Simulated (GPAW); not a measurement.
# CdS (Greenockite): second-harmonic generation and kin

How strongly does CdS (Greenockite) double the frequency of light? The cell comes from an older database entry, whose edges can differ from later determinations, mostly by under a per cent.

Program: GPAW 26.7.0. Level of theory: DFT, LDA, plane-wave PAW (GPAW data sets), scalar-relativistic, independent-particle second-harmonic generation. Results are calculated unless marked as measured.

The database entry behind the starting cell differs from later determinations by our own check (about 0.35 % long), so it need not match the best structure at ambient conditions.

## Step 1: Starting point

It takes space group P6_3mc (No. 186, hexagonal). The conventional cell has a = 4.150 Å, b = 4.150 Å, c = 6.737 Å, α = 90.00°, β = 90.00°, γ = 120.00°. Nearest to Cd lie 4 S at 2.53 to 2.54 Å. S has 4 Cd at 2.53 to 2.54 Å nearest. Farther neighbours and most contacts between anions are not listed.

## Step 2: Ground state

The self-consistent density comes first; it also tells whether there is a gap, which decides the occupations and the need for a Drude term.

This step: DFT, LDA, plane-wave PAW (GPAW data sets), scalar-relativistic, ground state (GPAW 26.7.0).

Contents of gs.py:

```python
from ase import Atoms
from ase.dft.bandgap import bandgap
from gpaw import GPAW, PW, FermiDirac

atoms = Atoms(['Cd', 'Cd', 'S', 'S'],
              cell=[[4.149999999997, 0.000000000000, 0.000000000000],
                    [-2.074999999998, 3.594005425703, 0.000000000000],
                    [0.000000000000, 0.000000000000, 6.737000000000]],
              scaled_positions=[[0.666666666667, 0.333333333333, 0.500000000000],
                                [0.333333333333, 0.666666666667, 0.000000000000],
                                [0.666666666667, 0.333333333333, 0.875000000000],
                                [0.333333333333, 0.666666666667, 0.375000000000]],
              pbc=[True, True, True])
atoms.calc = GPAW(mode=PW(500), xc='LDA', kpts={'size': (6, 6, 4), 'gamma': True},
                  occupations=FermiDirac(0.05), maxiter=150, txt='gs.txt')
print('energy (eV)', atoms.get_potential_energy())
print('Fermi level (eV)', atoms.calc.get_fermi_level())
print('valence electrons', atoms.calc.get_number_of_electrons())
print('gap (eV)', bandgap(atoms.calc, output=None)[0])
print('direct gap (eV)', bandgap(atoms.calc, direct=True, output=None)[0])
atoms.calc.write('gs.gpw')
```

The run is started by

```
> OMP_NUM_THREADS=1 python gs.py
```

Numbers of over 12 decimals in the logs are rounded to 6 here.

The log of the run:

```text
__  _  _
 | _ |_)|_||  |
 |__||  | ||/\| - 26.7.0

Versions:
  Python: 3.12.14
  ASE:    3.29.0
  Numpy:  2.5.5
  Scipy:  1.18.1
  Libxc:  7.0.0

Input parameters:
  mode=PW(ecut=500.0),
  kpts=MonkhorstPack(size=(6, 6, 4), gamma=True),
  maxiter=150,
  occupations=Occupations(name='fermi-dirac', width=0.05, fixmagmom=False),
  xc=XC(name='LDA')

Diagonalizing LCAO Hamiltonian
Converting LCAO to pw mode

            S

[...]
|         10 |        -3.960 |     2.000 |
|         11 |        -3.625 |     2.000 |
[...]
|         24 |        10.551 |     0.000 |
|         25 |        10.590 |     0.000 |

Gap: 0.894 eV
Transition (v -> c):
  (s=0, k=0, n=17, [0.00, 0.00, 0.00]) -> (s=0, k=0, n=18, [0.00, 0.00, 0.00])
No difference between direct/indirect transitions

--- standard output ---
energy (eV) -15.177318
Fermi level (eV) 3.663887
valence electrons 36.0
gap (eV) 0.894334
direct gap (eV) 0.894334
[key lines of the parts left out:]
Converged in 8 steps
Free energy:     -15.177320
dipole moment: (-0.000005, -0.000019, -19.087776)  # |e|*Ang
```

It took 23 s on 1 thread of Arm Neoverse V2, shared host; peak memory 0.18 GiB.

Numbers from this step:

```
energy                 : -15.18 eV
Fermi energy           : 3.664 eV
gap on the k-mesh      : 0.8943 eV
direct gap on the mesh : 0.8943 eV
electrons              : 36
```

There is a gap, 0.89 eV on this mesh (points off the mesh can give less).

## Step 3: Momentum matrix elements

First the matrix elements, on the mesh without point-group folding.

This step: DFT, LDA, plane-wave PAW (GPAW data sets), scalar-relativistic, bands at fixed density, momentum matrix elements (GPAW 26.7.0).

Contents of nlo.py:

```python
from ase.dft.bandgap import bandgap
from gpaw import GPAW, FermiDirac
from gpaw.nlopt.matrixel import make_nlodata

calc = GPAW('gs.gpw').fixed_density(kpts={'size': (6, 6, 4), 'gamma': False}, nbands=40, convergence={'bands': 34},
                                    occupations=FermiDirac(0.001), symmetry={'point_group': False, 'time_reversal': True}, txt='nlo.txt')
print('gap (eV)', bandgap(calc, output=None)[0])
print('direct gap (eV)', bandgap(calc, direct=True, output=None)[0])
print('top band over the Fermi level (eV)', min(calc.get_eigenvalues(kpt=k)[33] for k in range(len(calc.get_ibz_k_points()))) - calc.get_fermi_level())
calc.write('nlo.gpw', mode='all')
make_nlodata('nlo.gpw', ni=0, nf=34).write('mml.npz')
```

The run is started by

```
> OMP_NUM_THREADS=1 python nlo.py
```

The log of the run:

```text
Diagonalizing LCAO Hamiltonian
Converting LCAO to pw mode
convergence criteria:
- Maximum integral of absolute [eigenst]ate change: 4e-08 eV^2 / valence electron
maximum number of iterations: 150

SCF iterations
|iter     |      energy | eigst |  dens |
|iter:   1||             | +2.66 |       |
|iter:   2||             | +1.18 |       |
|iter:   3||             | +0.46 |       |
[...]
|iter:  13||             | -6.30 |       |
|iter:  14||             | -6.91 |       |
|iter:  15||             | -7.40c|       |
SCF steps: 15
  __  _  _
 | _ |_)|_||  |
[...]
Versions:
  Python: 3.12.14
  ASE:    3.29.0
  Numpy:  2.5.5
  Scipy:  1.18.1
  Libxc:  7.0.0

Input parameters:
  mode=PW(ecut=500.0),
  convergence={'bands': 34},
  gpts=array([24, 24, 35]),
  kpts=MonkhorstPack(size=(6, 6, 4), gamma=False),
  maxiter=150,
  nbands=40,
  occupations=Occupations(name='fermi-dirac', width=0.001, fixmagmom=False),
  parallel={},
  symmetry=Symmetry(point_group=False),
  xc=XC(name='LDA')

--- standard output ---
gap (eV) 1.701411
direct gap (eV) 1.701411
top band over the Fermi level (eV) 12.871755
At least 0.01 GB of memory is required on master.
Calculating momentum matrix elements for spin channel 0.
8.730886s |----------------------------------------| Time: 4.372s
```

The job ended after 2.9 min (1 thread; peak memory 0.33 GiB).

Numbers from this step:

| Quantity | Value |
| --- | --- |
| direct gap on the mesh | 1.701 eV |

## Step 4: Second-harmonic generation

χ(2) couples two photons to one and vanishes in a crystal with a centre of inversion.

This step: DFT, LDA, plane-wave PAW (GPAW data sets), scalar-relativistic, independent-particle second-harmonic generation (GPAW 26.7.0).

Contents of shg.py:

```python
import numpy as np
from gpaw.mpi import world
from gpaw.nlopt.basic import NLOData
from gpaw.nlopt.shg import get_shg

nlodata = NLOData.load('mml.npz', comm=world)
w = np.linspace(0.05, 6, 121)
for pol in ['xxz', 'zxx', 'zzz']:
    x = get_shg(nlodata, freqs=w, eta=0.1, pol=pol, eshift=0, gauge='lg', out_name=f'shg_{pol}.npy')
    np.savetxt(f'shg_{pol}.txt', np.c_[w, x[1].real * 1e12, x[1].imag * 1e12], fmt='%.5g', header='eV, Re and Im chi(2) in pm/V')
```

The run is started by

```
> OMP_NUM_THREADS=1 python shg.py
```

The log of the run:

```text

--- standard output ---
Calculating SHG spectrum (in 1 cores).
Calculation in the lg gauge for element xxz.
At least 22.86 MB of memory is required.
24.977160s |----------------------------------------| Time: 12.501s

Calculating SHG spectrum (in 1 cores).
Calculation in the lg gauge for element zxx.
At least 22.86 MB of memory is required.
24.974619s |----------------------------------------| Time: 12.503s

Calculating SHG spectrum (in 1 cores).
Calculation in the lg gauge for element zzz.
At least 22.86 MB of memory is required.
24.827076s |----------------------------------------| Time: 12.462s
```

Run time: 38 s. Hardware: 1 thread; peak memory 0.1 GiB.

Numbers from this step:

```
largest chi(2) component at low energy : 69.72 pm/V
largest chi(2) at a resonance          : 508.9 pm/V
```

Sum at mesh points, not converged in k. |χ(2)(−2ω;ω,ω)| against pump photon energy:

| pump photon energy (eV) | xxz (pm/V) | zxx (pm/V) | zzz (pm/V) |
| --- | --- | --- | --- |
| 0.25 | 36.1 | 35.5 | 72.8 |
| 0.50 | 42.6 | 39.2 | 85.5 |
| 0.75 | 63.7 | 47.6 | 128 |
| 1.00 | 36.3 | 81.4 | 67.1 |
| 1.25 | 31.8 | 69.2 | 44.5 |
| 1.50 | 59.8 | 60.4 | 83.1 |
| 1.75 | 30.6 | 46.6 | 111 |
| 2.00 | 61.9 | 63.3 | 281 |
| 2.25 | 54.2 | 90.5 | 268 |
| 2.50 | 59.2 | 84.9 | 194 |
| 2.75 | 78.5 | 101 | 233 |
| 3.00 | 93.8 | 92.1 | 461 |
| 3.25 | 183 | 165 | 388 |
| 3.50 | 148 | 163 | 272 |
| 3.75 | 134 | 74.8 | 373 |
| 4.00 | 167 | 103 | 301 |
| 4.25 | 250 | 73.7 | 47.9 |
| 4.50 | 178 | 12.7 | 221 |
| 4.75 | 22.4 | 8.71 | 307 |
| 5.00 | 36.8 | 68.2 | 20.9 |
| 5.25 | 37.6 | 41.7 | 87.2 |
| 5.50 | 26.8 | 19.0 | 33.0 |
| 5.75 | 23.4 | 38.8 | 38.9 |
| 6.00 | 24.0 | 71.2 | 16.6 |

## Step 5: Shift current

The shift current is the intrinsic part of the bulk photovoltaic effect.

This step: DFT, LDA, plane-wave PAW (GPAW data sets), scalar-relativistic, independent-particle shift current (GPAW 26.7.0).

Contents of shift.py:

```python
import numpy as np
from gpaw.mpi import world
from gpaw.nlopt.basic import NLOData
from gpaw.nlopt.shift import get_shift

nlodata = NLOData.load('mml.npz', comm=world)
w = np.linspace(0.0, 8, 121)
for pol in ['xxz', 'zxx', 'zzz']:
    x = get_shift(nlodata, freqs=w, eta=0.2, pol=pol, eshift=0, Etol=0.01, out_name=f'shift_{pol}.npy')
    np.savetxt(f'shift_{pol}.txt', np.c_[w, x[1].real * 1e6], fmt='%.5g', header='eV, sigma in uA/V^2')
```

The run is started by

```
> OMP_NUM_THREADS=1 python shift.py
```

The log of the run:

```text

--- standard output ---
Calculating shift current (in 1 cores).
Calculation for element xxz.
At least 22.86 MB of memory is required.
0.485184s |----------------------------------------| Time: 0.225s

Calculating shift current (in 1 cores).
Calculation for element zxx.
At least 22.86 MB of memory is required.
0.468945s |----------------------------------------| Time: 0.225s

Calculating shift current (in 1 cores).
Calculation for element zzz.
At least 22.86 MB of memory is required.
0.427935s |----------------------------------------| Time: 0.211s
```

Wall time 1.3 s (1 thread); peak memory 0.1 GiB.

This step gave:

| Property | Result |
| --- | --- |
| largest shift conductivity in size | 45.59 uA/V² |

Sum at mesh points, not converged in k. Shift-current conductivity against photon energy; values in uA/V²:

| photon energy (eV) | xxz | zxx | zzz |
| --- | --- | --- | --- |
| 0.0 | 0 | 0 | 0 |
| 0.2 | 0.00403 | 0.0247 | -0.0561 |
| 0.4 | 0.00850 | 0.0515 | -0.116 |
| 0.6 | 0.0140 | 0.0831 | -0.186 |
| 0.8 | 0.0218 | 0.124 | -0.275 |
| 1.0 | 0.0348 | 0.185 | -0.402 |
| 1.2 | 0.0611 | 0.293 | -0.618 |
| 1.4 | 0.130 | 0.532 | -1.08 |
| 1.6 | 0.342 | 1.19 | -2.37 |
| 1.8 | 0.435 | 1.71 | -3.91 |
| 2.0 | -0.0871 | 1.18 | -2.43 |
| 2.2 | -0.856 | 1.51 | -2.56 |
| 2.4 | -0.611 | 1.56 | -2.85 |
| 2.6 | 0.460 | 1.05 | -1.55 |
| 2.8 | 1.85 | 1.19 | -0.796 |
| 3.0 | 4.91 | 1.28 | 0.364 |
| 3.2 | 3.62 | 1.70 | -0.627 |
| 3.4 | 0.687 | 2.53 | -2.79 |
| 3.6 | -1.75 | 2.75 | -4.90 |
| 3.8 | -4.46 | 2.99 | -7.76 |
| 4.0 | -7.95 | 2.78 | -13.7 |
| 4.2 | -12.9 | 3.55 | -24.6 |
| 4.4 | -7.66 | 5.09 | -24.2 |
| 4.6 | -2.65 | 6.19 | -22.6 |
| 4.8 | 0.0867 | 6.32 | -18.5 |
| 5.0 | 1.37 | 5.62 | -19.3 |
| 5.2 | 2.85 | 6.34 | -24.0 |
| 5.4 | 5.81 | 8.45 | -26.7 |
| 5.6 | 6.35 | 6.44 | -33.4 |
| 5.8 | 6.52 | 4.07 | -45.6 |
| 6.0 | 6.60 | 2.21 | -35.4 |
| 6.2 | 3.76 | 11.1 | -20.2 |
| 6.4 | 2.90 | 16.4 | -17.9 |
| 6.6 | 2.58 | 13.8 | -18.3 |
| 6.8 | 2.58 | 10.9 | -17.7 |
| 7.0 | 0.378 | 12.3 | -16.0 |
| 7.2 | 5.09 | 15.0 | -11.7 |
| 7.4 | 10.8 | 13.8 | -13.5 |
| 7.6 | 10.3 | 14.1 | -14.2 |
| 7.8 | 10.1 | 11.2 | -11.1 |
| 8.0 | 10.4 | 6.04 | -10.3 |

## Step 6: Scissors in SHG of 1 eV

The gap is opened by hand; the transitions move up and the static response falls.

This step: DFT, LDA, plane-wave PAW (GPAW data sets), scalar-relativistic, independent-particle second-harmonic generation (GPAW 26.7.0).

Contents of shg.py:

```python
import numpy as np
from gpaw.mpi import world
from gpaw.nlopt.basic import NLOData
from gpaw.nlopt.shg import get_shg

nlodata = NLOData.load('mml.npz', comm=world)
w = np.linspace(0.05, 6, 121)
for pol in ['xxz', 'zxx']:
    x = get_shg(nlodata, freqs=w, eta=0.15, pol=pol, eshift=1, gauge='lg', out_name=f'shg_{pol}.npy')
    np.savetxt(f'shg_{pol}.txt', np.c_[w, x[1].real * 1e12, x[1].imag * 1e12], fmt='%.5g', header='eV, Re and Im chi(2) in pm/V')
```

The run is started by

```
> OMP_NUM_THREADS=1 python shg.py
```

The log of the run:

```text

--- standard output ---
Calculating SHG spectrum (in 1 cores).
Calculation in the lg gauge for element xxz.
At least 22.86 MB of memory is required.
25.132977s |----------------------------------------| Time: 12.532s

Calculating SHG spectrum (in 1 cores).
Calculation in the lg gauge for element zxx.
At least 22.86 MB of memory is required.
25.024366s |----------------------------------------| Time: 12.530s
```

The job ended after 26 s (1 thread; peak memory 0.1 GiB).

Numbers from this step:

| Item | Value |
| --- | --- |
| largest chi(2) component at low energy | 20.24 pm/V |
| largest chi(2) at a resonance | 117.4 pm/V |

Sum at mesh points, not converged in k. Table of |χ(2)(−2ω;ω,ω)| by pump photon energy:

| pump photon energy (eV) | xxz (pm/V) | zxx (pm/V) |
| --- | --- | --- |
| 0.2 | 19.2 | 20.4 |
| 0.4 | 20.0 | 21.1 |
| 0.6 | 21.4 | 22.4 |
| 0.8 | 23.9 | 24.4 |
| 1.0 | 28.2 | 27.6 |
| 1.2 | 36.0 | 32.8 |
| 1.4 | 36.2 | 42.5 |
| 1.6 | 30.8 | 57.3 |
| 1.8 | 31.8 | 42.1 |
| 2.0 | 44.3 | 48.8 |
| 2.2 | 41.7 | 50.4 |
| 2.4 | 45.7 | 56.0 |
| 2.6 | 50.8 | 43.5 |
| 2.8 | 37.5 | 74.6 |
| 3.0 | 48.3 | 69.4 |
| 3.2 | 57.2 | 65.9 |
| 3.4 | 45.2 | 67.8 |
| 3.6 | 78.2 | 90.4 |
| 3.8 | 107 | 109 |
| 4.0 | 72.7 | 96.0 |
| 4.2 | 84.3 | 94.8 |
| 4.4 | 108 | 76.1 |
| 4.6 | 111 | 72.7 |
| 4.8 | 106 | 46.8 |
| 5.0 | 96.7 | 29.3 |
| 5.2 | 63.1 | 35.1 |
| 5.4 | 15.6 | 29.8 |
| 5.6 | 13.0 | 16.2 |
| 5.8 | 18.7 | 20.2 |
| 6.0 | 31.6 | 24.0 |

The low-energy χ(2) zxx goes from 34.5 to 20.2 pm/V, at about the same cost with the bands' step included (this step alone took 26 s, against 38 s).

## Step 7: Outcome

- largest chi(2) component at low energy (second-harmonic generation, zzz): 69.7 pm/V
- largest shift conductivity in size (shift current): 45.6 uA/V²
- largest chi(2) component at low energy (scissors in SHG of 1 eV, zxx): 20.2 pm/V

What this shows: χ(2) at low energy, read on the largest component that both runs hold, moves in “scissors in SHG of 1 eV” (-41 %). The largest component at low energy is 69.7 pm/V; the highest resonance of the components run reaches 509 pm/V on the program's fine grid, a height that hangs on mesh and broadening. Heights and fine structure depend on the k-mesh and the broadening typed. These are independent-particle sums without local fields or excitons; the scissors shift is typed, and χ(2) falls as the gap grows. Second-order sums converge slowly in k, and this mesh is coarse, so single components can be off by a large factor.

[Machine, clock and banner lines and Python warnings are left out of the logs.]

[Logs are printed without paths, hosts, clocks, repeated set-up lines and the standing remarks that a program may print on its own settings, such as how far it seeks lower states.]

[Hosts, paths, dates, database ids (printed as entryN), source tags and the programs' standing remarks are cut or masked in the printed files.]
